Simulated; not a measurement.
## GaBO3 (R-3c): Ga_B, q = 0

Aim: the structure, spin and electronic states of Ga_B in GaBO3 (R-3c) with charge 0. The model is a cell of 80 host atoms with 1 B taken out and 1 Ga put in.

Program: an electronic-structure code. Level of theory: plane-wave PAW DFT, PBEsol; relaxation and single points of a defect supercell. Results are calculated unless marked as measured.

## Step 1: The structure

The cell holds 80 atoms: 17 Ga, 15 B and 48 O. Cell: a = 10.832 Å, b = 10.832 Å, c = 10.832 Å, α = 50.1°, β = 50.1°, γ = 50.1°. It derives from GaBO3 (space group R-3c). Nearest the centre at fractional (0.625, 0.625, 0.125): Ga63 at 0.00 Å, O46 at 1.38 Å, O25 at 1.38 Å, O77 at 1.38 Å, O70 at 2.86 Å, O68 at 2.86 Å, O69 at 2.86 Å, O49 at 2.86 Å.

Screening for the image-charge correction: ε∞ = (3.90, 3.90, 3.48), ε0 = (10.39, 10.39, 11.08), from a response run on this crystal (DFPT, PBEsol) at that run's own cell.

The cell's shortest repeat is 9.2 Å.

## Step 2: Relaxation, PBEsol

Random displacements of about 0.05 Å break the site symmetry at the start, so that the relaxation can reach a distorted minimum if there is one. Forces are taken at one point at (¼, ¼, ¼).

q0.relax/input.yaml

```yaml
crystal:
  lattice:
    - [4.58490462, 2.64709591, 9.44984534]
    - [-4.58490462, 2.64709591, 9.44984534]
    - [0.0, -5.29419183, 9.44984534]
  atoms:
    - { symbol: Ga, position: [0.25, 0.25, 0.25] }
    - { symbol: Ga, position: [0.0, 0.0, 0.0] }
    - { symbol: B, position: [0.125, 0.125, 0.125] }
    - { symbol: B, position: [0.375, 0.375, 0.375] }
    - { symbol: O, position: [0.47446154, 0.27553846, 0.125] }
    - { symbol: O, position: [0.125, 0.47446154, 0.27553846] }
    - { symbol: O, position: [0.27553846, 0.125, 0.47446154] }
    - { symbol: O, position: [0.375, 0.02553846, 0.22446154] }
    - { symbol: O, position: [0.22446154, 0.375, 0.02553846] }
    - { symbol: O, position: [0.02553846, 0.22446154, 0.375] }
    - { symbol: Ga, position: [0.25, 0.25, 0.75] }
    - { symbol: Ga, position: [0.0, 0.0, 0.5] }
    - { symbol: B, position: [0.125, 0.125, 0.625] }
    - { symbol: B, position: [0.375, 0.375, 0.875] }
    - { symbol: O, position: [0.47446154, 0.27553846, 0.625] }
    - { symbol: O, position: [0.125, 0.47446154, 0.77553846] }
    - { symbol: O, position: [0.27553846, 0.125, 0.97446154] }
    - { symbol: O, position: [0.375, 0.02553846, 0.72446154] }
    - { symbol: O, position: [0.22446154, 0.375, 0.52553846] }
    - { symbol: O, position: [0.02553846, 0.22446154, 0.875] }
    - { symbol: Ga, position: [0.25, 0.75, 0.25] }
    - { symbol: Ga, position: [0.0, 0.5, 0.0] }
    - { symbol: B, position: [0.125, 0.625, 0.125] }
    - { symbol: B, position: [0.375, 0.875, 0.375] }
    - { symbol: O, position: [0.47446154, 0.77553846, 0.125] }
    - { symbol: O, position: [0.125, 0.97446154, 0.27553846] }
    - { symbol: O, position: [0.27553846, 0.625, 0.47446154] }
    - { symbol: O, position: [0.375, 0.52553846, 0.22446154] }
    - { symbol: O, position: [0.22446154, 0.875, 0.02553846] }
    - { symbol: O, position: [0.02553846, 0.72446154, 0.375] }
    - { symbol: Ga, position: [0.25, 0.75, 0.75] }
    - { symbol: Ga, position: [0.0, 0.5, 0.5] }
    - { symbol: B, position: [0.125, 0.625, 0.625] }
    - { symbol: B, position: [0.375, 0.875, 0.875] }
    - { symbol: O, position: [0.47446154, 0.77553846, 0.625] }
    - { symbol: O, position: [0.125, 0.97446154, 0.77553846] }
    - { symbol: O, position: [0.27553846, 0.625, 0.97446154] }
    - { symbol: O, position: [0.375, 0.52553846, 0.72446154] }
    - { symbol: O, position: [0.22446154, 0.875, 0.52553846] }
    - { symbol: O, position: [0.02553846, 0.72446154, 0.875] }
    - { symbol: Ga, position: [0.75, 0.25, 0.25] }
    - { symbol: Ga, position: [0.5, 0.0, 0.0] }
    - { symbol: B, position: [0.625, 0.125, 0.125] }
    - { symbol: B, position: [0.875, 0.375, 0.375] }
    - { symbol: O, position: [0.97446154, 0.27553846, 0.125] }
    - { symbol: O, position: [0.625, 0.47446154, 0.27553846] }
    - { symbol: O, position: [0.77553846, 0.125, 0.47446154] }
    - { symbol: O, position: [0.875, 0.02553846, 0.22446154] }
    - { symbol: O, position: [0.72446154, 0.375, 0.02553846] }
    - { symbol: O, position: [0.52553846, 0.22446154, 0.375] }
    - { symbol: Ga, position: [0.75, 0.25, 0.75] }
    - { symbol: Ga, position: [0.5, 0.0, 0.5] }
    - { symbol: B, position: [0.625, 0.125, 0.625] }
    - { symbol: B, position: [0.875, 0.375, 0.875] }
    - { symbol: O, position: [0.97446154, 0.27553846, 0.625] }
    - { symbol: O, position: [0.625, 0.47446154, 0.77553846] }
    - { symbol: O, position: [0.77553846, 0.125, 0.97446154] }
    - { symbol: O, position: [0.875, 0.02553846, 0.72446154] }
    - { symbol: O, position: [0.72446154, 0.375, 0.52553846] }
    - { symbol: O, position: [0.52553846, 0.22446154, 0.875] }
    - { symbol: Ga, position: [0.75, 0.75, 0.25] }
    - { symbol: Ga, position: [0.5, 0.5, 0.0] }
    - { symbol: Ga, position: [0.625, 0.625, 0.125] }
    - { symbol: B, position: [0.875, 0.875, 0.375] }
    - { symbol: O, position: [0.97446154, 0.77553846, 0.125] }
    - { symbol: O, position: [0.625, 0.97446154, 0.27553846] }
    - { symbol: O, position: [0.77553846, 0.625, 0.47446154] }
    - { symbol: O, position: [0.875, 0.52553846, 0.22446154] }
    - { symbol: O, position: [0.72446154, 0.875, 0.02553846] }
    - { symbol: O, position: [0.52553846, 0.72446154, 0.375] }
    - { symbol: Ga, position: [0.75, 0.75, 0.75] }
    - { symbol: Ga, position: [0.5, 0.5, 0.5] }
    - { symbol: B, position: [0.625, 0.625, 0.625] }
    - { symbol: B, position: [0.875, 0.875, 0.875] }
    - { symbol: O, position: [0.97446154, 0.77553846, 0.625] }
    - { symbol: O, position: [0.625, 0.97446154, 0.77553846] }
    - { symbol: O, position: [0.77553846, 0.625, 0.97446154] }
    - { symbol: O, position: [0.875, 0.52553846, 0.72446154] }
    - { symbol: O, position: [0.72446154, 0.875, 0.52553846] }
    - { symbol: O, position: [0.52553846, 0.72446154, 0.875] }
  host:
    repeats: [2, 2, 2]
    atoms:
      - { symbol: Ga, position: [0.5, 0.5, 0.5] }
      - { symbol: Ga, position: [0.0, 0.0, 0.0] }
      # ... 8 more atoms of the perfect host
basis:
  ecutwfc: 420
  xc_grid: 2
hamiltonian:
  xc: pbesol
kpoints:
  mp_grid: { grid: [1, 1, 1], shift: [0.25, 0.25, 0.25] }
scf:
  occupations: { method: fixed }
  max_iter: 100
output:
  forces: true
  charged_corrections:
    epsilon: [3.9, 3.9, 3.48]
    static_epsilon: [10.39, 10.39, 11.08]
    defect_position: [0.625, 0.625, 0.125]
relax:
  f_tol: 0.02
  max_steps: 80
  random_displacement: { amplitude: 0.05, seed: 7139 }
checkpoint:
  write: "../q0.relax.run"
  compress: false
  write_wavefunctions: true
  write_every: 100000
```

On the command line:

```sh
> dft run input.yaml --threads 4 --pin off --max-ram 7536MiB --backend cpu --events-out ev --progress --plain --runs-dir out
```

Numbers of over 12 decimals in the logs are rounded to 6 here.

The program printed:

```text
[... repeated set-up lines and file paths are left out, and long positions are rounded to six places ...]
Engine: dft, aarch64-unknown-linux-gnu
Pseudopotentials: kind: paw
Pseudopotential: Ga, paw, valence charge 13, recommended cutoff 420 eV (normal), Ga.paw
Pseudopotential: B, paw, valence charge 3, recommended cutoff 420 eV (normal), B.paw
Pseudopotential: O, paw, valence charge 6, recommended cutoff 420 eV (normal), O.paw
Functional definition: PBEsol
  exchange = pbesol_x
  correlation = pbesol_c
Crystal: 80 atoms, lattice volume = 688.139 Å³
Basis set: ecut = 420 eV, 13447 PW (Γ), exchange–correlation on 150×150×150 points (8 copies of the dense FFT grid, shifted against one another)
Bands: 357, of which v1, the nominal top of the filled ones, is band 277 counted from 1 (276 counted from 0)
Symmetry: 1 space group operations
k-points: 1
Non-local potential: Ga, projectors of the file, l = 0: 2, l = 1: 2, l = 2: 3, l = 3: 1
Non-local potential: B, projectors of the file, l = 0: 2, l = 1: 2, l = 2: 1
Non-local potential: O, projectors of the file, l = 0: 2, l = 1: 2, l = 2: 1
PAW form: soft (Blöchl's): semilocal exchange-correlation on the pseudo side does not see the compensation charge
PAW frozen core: Ga, regenerated for the run's functional, and the local potential with it (the file was generated under x = pbe(κ = 0.804, μ = 0.219515), c = pbe(β = 0.066725))
PAW frozen core: B, regenerated for the run's functional, and the local potential with it (the file was generated under x = pbe(κ = 0.804, μ = 0.219515), c = pbe(β = 0.066725))
PAW frozen core: O, regenerated for the run's functional, and the local potential with it (the file was generated under x = pbe(κ = 0.804, μ = 0.219515), c = pbe(β = 0.066725))
PAW one-centre angular grid: Ga, 590 points (default); XC on 64 Gauss nodes
PAW one-centre angular grid: B, 110 points (default); XC on 64 Gauss nodes
PAW one-centre angular grid: O, 110 points (default); XC on 64 Gauss nodes
Initial density: superposition of atomic densities (neutral atoms: chi_scale 0, normalization atom), corrected by the library's trained network
Initial wavefunctions: pseudopotential atomic-orbital guess
Functional: x = pbesol(κ = 0.804, μ = 0.123457), c = pbesol(β = 0.046)
SCF iter   1: F=—  HF=-92876.989802 eV  |F-HF|=—  |Δ(HF+E_count)|=         —  Δρ=1.52e-2  dr2=1.20e0  ethr=1.77e-3  ⟨swp⟩=5.0  Hψ=1135  notcnv=0  defer=78
preconditioner: auto → Resta (q_TF=auto, 2.631 Å⁻¹)  ε∞=4.3  [insulator: Δε(μ)=3.535 eV  Ē_g=18.259 eV  n_scr=210 (ndim 8)  ℏωp=33.3 eV  f_vac=0.000  ε∞_Penn≈4.3]
SCF iter   2: F=—  HF=-92876.630093 eV  |F-HF|=—  |Δ(HF+E_count)|=   3.60e-1  Δρ=2.69e-3  dr2=5.67e-2  ethr=2.17e-4  ⟨swp⟩=2.0  Hψ=516  notcnv=0  defer=78
SCF iter   3: F=—  HF=-92876.620134 eV  |F-HF|=—  |Δ(HF+E_count)|=   9.96e-3  Δρ=1.32e-3  dr2=1.47e-2  ethr=1.02e-5  ⟨swp⟩=2.0  Hψ=562  notcnv=0  defer=78
SCF iter   4: F=—  HF=-92876.618008 eV  |F-HF|=—  |Δ(HF+E_count)|=   2.13e-3  Δρ=4.84e-4  dr2=1.07e-3  ethr=2.66e-6  ⟨swp⟩=3.0  Hψ=563  notcnv=0  defer=78
SCF iter   5: F=—  HF=-92876.618524 eV  |F-HF|=—  |Δ(HF+E_count)|=   5.16e-4  Δρ=1.64e-4  dr2=1.71e-4  ethr=1.93e-7  ⟨swp⟩=2.0  Hψ=634  notcnv=0  defer=78
SCF iter   6: F=—  HF=-92876.618547 eV  |F-HF|=—  |Δ(HF+E_count)|=   2.36e-5  Δρ=6.05e-5  dr2=1.89e-5  ethr=3.08e-8  ⟨swp⟩=2.0  Hψ=560  notcnv=0  defer=78
SCF iter   7: F=-92876.618539 eV  HF=-92876.618540 eV  |F-HF|=1.16e-6  |Δ(HF+E_count)|=   6.69e-6  Δρ=2.10e-5  dr2=1.72e-6  ethr=1.81e-9  ⟨swp⟩=5.0  Hψ=1195  notcnv=0
SCF 1 converged in 7 iterations: F = -92876.618539 eV  dr2 = 1.72e-6
  greatest PAW one-centre occupation: 0.999 electrons in one spin orbital (limit 2), on the Ga atom at site 62 (counted from 0), in its partial waves of l = 2
relax step   1: F+E_penalty+E_count = -92876.61853932 eV  Δ(F+E_penalty+E_count) = +0.000e0 eV  max|allowed force component| = 4.933e1 eV/Å  Δτ_max = 0.0000 Å  (7 SCF iters, dr2 threshold 1.00e-5 eV, accepted)
[... the SCF cycles and remarks between the steps are left out from here to the last step ...]
relax step   2: F+E_penalty+E_count = -92890.64775536 eV  Δ(F+E_penalty+E_count) = -1.403e1 eV  max|allowed force component| = 1.229e1 eV/Å  Δτ_max = 0.1964 Å  (7 SCF iters, dr2 threshold 1.00e-4 eV, accepted)
relax step   3: F+E_penalty+E_count = -92893.82176094 eV  Δ(F+E_penalty+E_count) = -3.174e0 eV  max|allowed force component| = 2.691e-1 eV/Å  Δτ_max = 0.2000 Å  (7 SCF iters, dr2 threshold 1.00e-4 eV, accepted)
relax step   4: F+E_penalty+E_count = -92893.89653873 eV  Δ(F+E_penalty+E_count) = -7.478e-2 eV  max|allowed force component| = 5.829e-1 eV/Å  Δτ_max = 0.2000 Å  (7 SCF iters, dr2 threshold 4.52e-6 eV, accepted)
relax step   5: F+E_penalty+E_count = -92894.02737407 eV  Δ(F+E_penalty+E_count) = -1.308e-1 eV  max|allowed force component| = 3.702e-1 eV/Å  Δτ_max = 0.2000 Å  (6 SCF iters, dr2 threshold 2.12e-5 eV, accepted)
relax step   6: F+E_penalty+E_count = -92894.12835619 eV  Δ(F+E_penalty+E_count) = -1.010e-1 eV  max|allowed force component| = 3.045e-1 eV/Å  Δτ_max = 0.1684 Å  (6 SCF iters, dr2 threshold 5.53e-5 eV, accepted)
relax step   7: F+E_penalty+E_count = -92894.15953945 eV  Δ(F+E_penalty+E_count) = -3.118e-2 eV  max|allowed force component| = 3.916e-2 eV/Å  Δτ_max = 0.0460 Å  (5 SCF iters, dr2 threshold 3.74e-5 eV, accepted)
SCF iter   1: F=—  HF=-92894.159808 eV  |F-HF|=—  |Δ(HF+E_count)|=         —  Δρ=7.86e-4  dr2=1.41e-3  ethr=3.87e-6  ⟨swp⟩=4.0  Hψ=731  notcnv=0  defer=78
SCF iter   2: F=—  HF=-92894.159413 eV  |F-HF|=—  |Δ(HF+E_count)|=   3.95e-4  Δρ=3.85e-4  dr2=3.40e-4  ethr=2.54e-7  ⟨swp⟩=2.0  Hψ=392  notcnv=0  defer=78
SCF iter   3: F=—  HF=-92894.159335 eV  |F-HF|=—  |Δ(HF+E_count)|=   7.80e-5  Δρ=5.29e-5  dr2=1.54e-5  ethr=6.14e-8  ⟨swp⟩=2.0  Hψ=515  notcnv=0  defer=74
SCF iter   4: F=—  HF=-92894.160474 eV  |F-HF|=—  |Δ(HF+E_count)|=   1.14e-3  Δρ=2.69e-5  dr2=4.00e-6  ethr=2.77e-9  ⟨swp⟩=2.0  Hψ=542  notcnv=0  defer=74
SCF iter   5: F=—  HF=-92894.160473 eV  |F-HF|=—  |Δ(HF+E_count)|=   4.87e-7  Δρ=4.99e-6  dr2=1.77e-7  ethr=7.21e-10  ⟨swp⟩=2.0  Hψ=515  notcnv=0  defer=74
SCF iter   6: F=-92894.160473 eV  HF=-92894.160473 eV  |F-HF|=3.70e-8  |Δ(HF+E_count)|=   1.59e-9  Δρ=2.75e-6  dr2=4.50e-8  ethr=1.81e-11  ⟨swp⟩=4.0  Hψ=1144  notcnv=0
SCF 8 converged in 6 iterations: F = -92894.160473 eV  dr2 = 4.50e-8
relax step   8: F+E_penalty+E_count = -92894.16047308 eV  Δ(F+E_penalty+E_count) = -9.336e-4 eV  max|allowed force component| = 7.389e-3 eV/Å  Δτ_max = 0.0046 Å  (6 SCF iters, accepted)
NSCF: frozen V_eff on 1 k-points
the band table was solved once a step of the walk had ended and its energy, with any forces and stress, was formed, with the checks that follow a solve (1476 applications of the Hamiltonian). They found nothing against the state; [...]
SCF converged after 6 iterations
Free energy (F): -92894.160473 eV
Harris-Foulkes:  -92894.160473 eV  (|F-HF|=3.70e-8)
Internal energy: -92894.160473 eV  (E = F + TS)
E sigma→0 (E₀):  -92894.160473 eV
Fermi energy:    8.082243 eV
--- Per-component energies (eV) ---
  E_band       = -484.194248
  E_kinetic    = 11188.385457
  E_local      = -46013.944860  (includes V_loc(G=0)·N_el)
  E_nonlocal   = 9915.626021
  E_hartree    = 19769.431513
  E_xc         = -5102.619692
  E_vxc        = -6005.881077  (∫ρ·V_xc dr)
  E_paw        = -41809.812265  (= ΣΔE_a)
  E_vpaw       = -9107.367324  (= ΣTr[D̂ρ^β])
  E_aug_tail   = 0.118841  (compensation charges beyond the density's cutoff)
  E_ewald      = -40857.930596
  E_core_change = 16.585107  (= ΣΔE_core)
  E_smearing   = -0.000000  (= −TS)
  E_closure    = -0.000000  (closes the sum)
  Σ components = -92894.160473   (vs F -92894.160473, Δ=0.00e0)
--- Forces (eV/Å), atoms counted from 1 ---
  atom   1  Ga    -0.00091886     0.00161060     0.00139543
  atom   2  Ga     0.00108134     0.00253109     0.00230667
  [... 22 atoms left out ...]
  atom  25  O      0.00029779     0.00047020     0.00131819
  [... 2 atoms left out ...]
  atom  28  O     -0.00051745     0.00079950    -0.00167362
  [... 17 atoms left out ...]
  atom  46  O      0.00003473    -0.00002353     0.00128719
  [... 2 atoms left out ...]
  atom  49  O     -0.00040920    -0.00085531    -0.00134085
  [... 13 atoms left out ...]
  atom  63  Ga    -0.00072705    -0.00006192    -0.00009528
  [... 4 atoms left out ...]
  atom  68  O     -0.00236747     0.00051179    -0.00165172
  atom  69  O      0.00051913    -0.00231760    -0.00129740
  atom  70  O      0.00145036     0.00180345    -0.00167848
  [... 6 atoms left out ...]
  atom  77  O      0.00050859    -0.00036697     0.00175293
  [... 2 atoms left out ...]
  atom  80  O      0.00080213    -0.00025271    -0.00179976
  max |Σ_I F_I| component: 2.15e-4 eV/Å
--- Band table (eV) ---
  k-point 0: bands = ["-12.1632", "-11.7983", "-11.3514", "-11.2859", [... 349 left out ...] "20.7073", "20.7545", "20.8127", "20.8549"]
--- Relaxed structure (8 steps of the walk, 8 accepted, 0 SCFs on fresh bases) ---
  F+E_penalty+E_count = -92894.16047308 eV   max|allowed force component| = 7.389e-3 eV/Å
  atoms:
    - { symbol: Ga, position: [0.248868, 0.250274, 0.252403] }
    - { symbol: Ga, position: [0.000121, 0.001747, -0.000205] }
    [... 22 atoms left out ...]
    - { symbol: O, position: [0.449537, 0.809810, 0.115875] }
    [... 2 atoms left out ...]
    - { symbol: O, position: [0.374792, 0.526494, 0.222695] }
    [... 17 atoms left out ...]
    - { symbol: O, position: [0.617131, 0.449383, 0.308692] }
    [... 2 atoms left out ...]
    - { symbol: O, position: [0.723967, 0.374639, 0.025374] }
    [... 13 atoms left out ...]
    - { symbol: Ga, position: [0.651032, 0.650861, 0.149748] }
    [... 4 atoms left out ...]
    - { symbol: O, position: [0.863742, 0.529674, 0.222529] }
    - { symbol: O, position: [0.723804, 0.863597, 0.028547] }
    - { symbol: O, position: [0.529818, 0.723658, 0.362485] }
    [... 6 atoms left out ...]
    - { symbol: O, position: [0.809962, 0.616980, 0.948259] }
    [... 2 atoms left out ...]
    - { symbol: O, position: [0.526647, 0.723818, 0.873521] }
```

Elapsed: 84 s, on 4 threads of Arm Neoverse V2, shared host; peak memory 1.8 GiB; 5.3 min of CPU time.

The steps of the relaxation:

| step | energy less that of the first step (eV) | largest force component (eV/Å) |
| --- | --- | --- |
| 1 | 0.0000 | 49.3339 |
| 2 | -14.0292 | 12.2922 |
| 3 | -17.2032 | 0.2691 |
| 4 | -17.2780 | 0.5829 |
| 5 | -17.4088 | 0.3702 |
| 6 | -17.5098 | 0.3045 |
| 7 | -17.5410 | 0.0392 |
| 8 | -17.5419 | 0.0074 |

The atoms that moved most (Å, from the sites as typed, ahead of the random displacement, the mean shift of all atoms taken out):

| atom | dx | dy | dz | length |
| --- | --- | --- | --- | --- |
| Ga63 | 0.000 | 0.000 | 0.723 | 0.723 |
| O77 | 0.194 | 0.202 | 0.000 | 0.280 |
| O46 | 0.078 | -0.269 | 0.000 | 0.280 |
| O25 | -0.272 | 0.067 | 0.000 | 0.280 |
| Ga22 | 0.104 | 0.124 | -0.060 | 0.173 |
| Ga72 | 0.055 | -0.152 | -0.060 | 0.173 |
| Ga42 | -0.159 | 0.028 | -0.060 | 0.173 |
| O16 | 0.065 | 0.094 | -0.026 | 0.117 |

The largest force component ends at 0.0074 eV/Å, within the tolerance of 0.02 eV/Å. The energy fell by 17.54 eV, counted from the randomly displaced start.

Neighbours of Ga63 at the end:

| atom | distance (Å) |
| --- | --- |
| O77 | 1.805 |
| O46 | 1.805 |
| O25 | 1.805 |
| O68 | 2.185 |
| O69 | 2.185 |
| O70 | 2.185 |
| Ga22 | 2.828 |
| Ga72 | 2.828 |
| Ga42 | 2.828 |

(Continued in part 2 of 2.)

[Logs are printed without paths, hosts, clocks, repeated set-up lines and the standing remarks that a program may print on its own settings, such as how far it seeks lower states.]

[Hosts, paths, dates, database ids (printed as entryN), source tags and the programs' standing remarks are cut or masked in the printed files.]

[A defect's name tells the site on which it was built; relaxed atoms can leave that site.]

[For some hosts the program warned that the k-mesh of the response run may be too coarse for force constants and the static dielectric constant; such warnings are not shown here.]
